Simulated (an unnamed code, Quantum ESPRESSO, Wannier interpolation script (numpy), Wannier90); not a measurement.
# MoW: intrinsic spin Hall effect, part 2 of 3

Wanted: a Wannier model of MoW with spin–orbit coupling and its spin Hall conductivity.

Quantum ESPRESSO and Wannier90; PBE, plane waves, spinors with spin–orbit coupling; Wannier interpolation.

So far. Step 2 (Self-consistent run): The run, held to time reversal, converged; its Fermi energy lies at 21.74 eV on this program's zero.

### 7. Check of the interpolation

Level of this step: PBE plane-wave DFT on spinors with spin-orbit coupling, PseudoDojo norm-conserving fully relativistic potentials; Wannier interpolation (Wannier90).

Before any sum the model is held against the path.

w.win

```
(the same file with)
geninterp = true
```

On the command line:

```console
OMP_NUM_THREADS=1 postw90.x w > geninterp.out
```

The log of the run:

```text
[excerpt: banners, tables of k-points and intermediate centres left out]
                                    SYSTEM
                                    ------
                              Lattice Vectors (Ang)
                    a_1     1.579283  -2.234299   0.000000
                    a_2     1.579283   2.234299   0.000000
                    a_3     0.000000   0.000000   4.486594
                   Unit Cell Volume:      31.66271  (Ang^3)
                        Reciprocal-Space Vectors (Ang^-1)
                    b_1     1.989253  -1.406075   0.000000
                    b_2     1.989253   1.406075  -0.000000
                    b_3    -0.000000   0.000000   1.400435
 *----------------------------------------------------------------------------*
 |   Site       Fractional Coordinate          Cartesian Coordinate (Ang)     |
 +----------------------------------------------------------------------------+
 | mo   1   0.00000   0.00000   0.00000   |    0.00000   0.00000   0.00000    |
 | w    1   0.50000   0.50000   0.50000   |    1.57928   0.00000   2.24330    |
 *----------------------------------------------------------------------------*
 *-------------------------------- POSTW90 -----------------------------------*
 |  Number of Wannier Functions               :                36             |
 |  Number of electrons per state             :                 1             |
 |  Scissor shift applied to conduction bands :             0.000             |
 |  Number of valence bands                   :       not defined             |
 |  Fermi energy (eV)                         :             0.000             |
 |  Output verbosity (1=low, 5=high)          :                 1             |
 |  Timing Level (1=low, 5=high)              :                 1             |
[... cut ...]
 *----------------------------------------------------------------------------*
 *------------------------Generic Band Interpolation--------------------------*
 |  Compute Properties at given k-points      :                 T             |
 |  Calculate band gradients                  :                 F             |
 |  Write data into a single file             :                 T             |
 *----------------------------------------------------------------------------*
 *---------------------------------- K-MESH ----------------------------------*
 +----------------------------------------------------------------------------+
 |                    Distance to Nearest-Neighbour Shells                    |
 |                    ------------------------------------                    |
 |          Shell             Distance (Ang^-1)          Multiplicity         |
 |          -----             -----------------          ------------         |
 +----------------------------------------------------------------------------+
 | The b-vectors are chosen automatically                                     |
 | The following shells are used:                       1,  2,  3             |
 +----------------------------------------------------------------------------+
 |                        Shell   # Nearest-Neighbours                        |
 |                        -----   --------------------                        |
 |                          1               2                                 |
 |                          2               4                                 |
 |                          3               2                                 |
 +----------------------------------------------------------------------------+
 | Completeness relation is fully satisfied [Eq. (B1), PRB 56, 12847 (1997)]  |
 +----------------------------------------------------------------------------+
 |                  b_k Vectors (Ang^-1) and Weights (Ang^2)                  |
 |                  ----------------------------------------                  |
 |            No.         b_k(x)      b_k(y)      b_k(z)        w_b           |
 |            ---        --------------------------------     --------        |
 +----------------------------------------------------------------------------+
 |                           b_k Directions (Ang^-1)                          |
 |                           -----------------------                          |
 |            No.           x           y           z                         |
 |            ---        --------------------------------                     |
 +----------------------------------------------------------------------------+
 Reading restart information from file w.chk :
 written on   at 22:45:50 ... done
 *---------------------------------------------------------------------------*
 |                      Generic Band Interpolation routines                  |
 *---------------------------------------------------------------------------*
 |                                All done.                                  |
 *---------------------------------------------------------------------------*
 *===========================================================================*
 *===========================================================================*
 All done: postw90 exiting
```

Wannier model against the run's bands. Electronic bands along the path, in eV, zero at the Fermi level; # counts the bands kept:

```
  point     #9    #10    #11    #12    #13    #14   #15   #16
      Γ  -1.31  -1.31  -1.02  -1.02   1.10   1.10  1.69  1.69
halfway  -1.72  -1.72  -0.70  -0.70   0.39   0.39  1.33  1.33
      Y   0.94   0.94   1.87   1.87   2.75   2.75  4.39  4.39
halfway   0.41   0.41   1.99   1.99   2.75   2.75  3.31  3.31
     C0  -0.78  -0.78   1.57   1.57   1.98   1.98  2.32  2.32
halfway  -1.92  -1.92  -1.73  -1.73   1.28   1.28  2.02  2.02
     Σ0  -0.78  -0.78   1.57   1.57   1.98   1.98  2.32  2.32
halfway  -1.25  -1.25  -1.17  -1.17  -0.86  -0.86  0.21  0.21
      Γ  -1.31  -1.31  -1.02  -1.02   1.10   1.10  1.69  1.69
halfway  -1.37  -1.37  -0.50  -0.50  -0.34  -0.34  1.42  1.42
      Z  -1.86  -1.86  -1.72  -1.72   1.05   1.05  1.16  1.16
```

The same for DFT:

```
point     #9    #10    #11    #12   #13   #14   #15   #16
    Γ  -1.31  -1.31  -1.02  -1.02  1.10  1.10  1.69  1.69
    Y   1.13   1.13   1.89   1.89  2.72  2.72  4.22  4.22
   C0  -0.77  -0.77   1.58   1.58  2.00  2.00  2.32  2.32
   Σ0  -0.77  -0.77   1.58   1.58  2.00  2.00  2.32  2.32
    Γ  -1.31  -1.31  -1.02  -1.02  1.10  1.10  1.69  1.69
    Z  -1.76  -1.76  -1.60  -1.60  1.03  1.03  1.16  1.16
```

Numbers from this step:

| Property | Result |
| --- | --- |
| miss along the path near the Fermi energy, r.m.s. | 0.0422 eV |
| miss along the path near the Fermi energy, largest | 0.1923 eV |

### 8. Sums over the zone

Now the model is summed over the zone. Several meshes show the convergence; the finer ones use the symmetry of the state to skip equivalent points.

A script takes Wannier90's subspace and gauge as they are, with no iterations of its own, and reads the exact spin matrices. Pairs of states closer than 0.02 eV are damped in the spin and orbital sums (the key broadening serves the optics alone). Meshes are rounded to multiples of the Wannier mesh, and the results are averaged over the point group, which imposes its zeros and equalities. The key l_leaves_out drops the listed p shells from the orbital operator. 

berry.in

```
seed = w
model = wannier90
reduce_mesh = true
fermi_energy = 21.74364
temperature = 300
threads = 2
electrons = 12
meshes = 20 20 12  40 40 24  60 60 36
outer_window = 13.03 63.23
frozen_window = 13.03 24.74
l_leaves_out = 2 5  # p shells of the metals
broadening = 0.2
```

On the command line:

```console
python berry.py berry.in
```

The log of the run:

```text
Wannier interpolation of Berry-phase quantities

 bands 74, functions 36, k-points 75 (5 5 3), neighbours 8
 states in the outer window: 68 to 72; frozen: 16 to 22
 subspace: Omega_I = 32.5797 A^2 [...]; least singular value of the projections 4.71e-02; [...]; share on the trial orbitals 0.9731
 total spread 55.0732 A^2
   n      centre (A)                     spread (A^2)
   1    0.0000    0.0000    0.0000     2.1640
   2    0.0000    0.0000    0.0000     2.1640
   3    0.0000    0.0000    0.0000     2.2426
   4    0.0000    0.0000    0.0000     2.2426
   5    0.0000    0.0000    0.0000     2.1989
   6    0.0000    0.0000    0.0000     2.1989
[...]
sums are averaged over 16 operations of the point group (8 with time reversal)
 Fermi level of the model for 12 electrons at 300 K: 21.8447 eV (+101 meV from the typed one)
 model ready after 9 s

 anomalous Hall conductivity at the Fermi level (S/cm)
   mesh            T = 0: yz          zx          xy    |  T: yz          zx          xy       seconds   points summed
   20   20   12          0.0         0.0         0.0  |         0.0         0.0         0.0       6.8      4800
   40   40   24          0.0         0.0         0.0  |         0.0         0.0         0.0      11.0      7875
   60   60   36          0.0         0.0         0.0  |         0.0         0.0         0.0      30.9     22575
 mesh 20 20 12: spin Hall z:xy x:yz y:zx    -452.1    -600.5    -446.5; orbital    4628.6    4546.5    4720.0; Nernst   0.000   0.000   0.000
 mesh 40 40 24: spin Hall z:xy x:yz y:zx    -504.5    -579.0    -413.5; orbital    4624.9    4547.4    4617.4; Nernst   0.000   0.000   0.000
 mesh 60 60 36: spin Hall z:xy x:yz y:zx    -491.3    -559.6    -437.3; orbital    4639.1    4553.0    4568.6; Nernst   0.000   0.000   0.000
 largest part removed by the averaging on the shifted mesh 20 20 12 (noise of model and mesh): ahc 0, shc 26, ohc 193

 at the Fermi level, T = 300 K: states below 11.994, density of states 1.033 /eV a cell
[...]
plasma energies xx yy zz (eV):    8.213    8.651    7.329
[...]
spin Hall conductivity ((hbar/e) S/cm); rows current, columns field
   x         0.0        0.0        0.0
             0.0        0.0     -559.6
             0.0      470.4        0.0
   y         0.0        0.0      504.5
             0.0        0.0        0.0
          -437.3        0.0        0.0
   z         0.0     -491.3        0.0
           524.9        0.0        0.0
             0.0        0.0        0.0
 orbital (atom-centred) Hall conductivity ((hbar/e) S/cm); rows current, columns field
   x         0.0        0.0        0.0
             0.0        0.0     4553.0
             0.0    -4563.0        0.0
   y         0.0        0.0    -4493.0
             0.0        0.0        0.0
          4568.6        0.0        0.0
   z         0.0     4639.1        0.0
         -4549.7        0.0        0.0
             0.0        0.0        0.0
[...]
done after 58 s
```

Wall time 58 s (2 threads); peak memory 0.4 GiB.

Counting electrons on the dense mesh moves the Fermi energy by +101 meV from the typed one; the mesh and smearing of the self-consistent run and the miss of the model all enter. All sums of the script use the moved value.

The model follows the run's bands within 1.5 eV of the Fermi energy to 42 meV r.m.s. and 192 meV at worst, inside the 50 and 400 meV that were set as limits.

On the meshes from coarse to fine the spin Hall component z:xy at 300 K reads -452, -504 and -491 (hbar/e) S/cm. The last step changes it by about 3 %.

T = 300 K, mesh [60, 60, 36]. The spin Hall conductivity by shift of the Fermi energy, zero at the neutral filling; values in (hbar/e) S/cm:

```
shift of the Fermi energy (eV)  z:xy  x:yz  y:zx
                         -1.50  -325  -460  -372
                         -1.40  -428  -487  -466
                         -1.30  -458  -525  -546
                         -1.20  -620  -591  -628
                         -1.10  -712  -650  -694
                         -1.00  -742  -677  -707
                         -0.90  -738  -674  -694
                         -0.80  -702  -652  -673
                         -0.65  -725  -666  -712
                         -0.55  -733  -706  -742
                         -0.45  -662  -659  -597
                         -0.35  -592  -642  -547
                         -0.25  -529  -619  -510
                         -0.15  -485  -595  -474
                         -0.05  -482  -563  -468
                          0.00  -491  -560  -437
                          0.05  -524  -556  -388
                          0.15  -572  -558  -313
                          0.25  -628  -563  -374
                          0.35  -567  -538  -378
                          0.45  -477  -505  -390
                          0.55  -437  -456  -374
                          0.65  -392  -418  -368
                          0.80  -368  -390  -363
                          0.90  -350  -378  -366
                          1.00  -356  -378  -368
                          1.10  -335  -378  -362
                          1.20  -293  -333  -329
                          1.30  -215  -273  -272
                          1.40  -150  -135  -198
                          1.50  22.7  -9.2  -219
```

(Part 2 of 3 ends here.)

[Logs and program files are shortened in this print: banners, set-up blocks, solver, clock and traceback lines can be left out without a mark of their own.]

[Logs are printed without paths, hosts, clocks, repeated set-up lines and the standing remarks that a program may print on its own settings, such as how far it seeks lower states.]

[Hosts, paths, dates, database ids (printed as entryN), source tags and the programs' standing remarks are cut or masked in the printed files.]

[Where a cell is said to come from a database of computed structures, the database is the Materials Project.]

[Lattice constants of own cells that a recipe calls measured were typed without a cited source.]

[This study's Quantum ESPRESSO runs used version 7.5.]
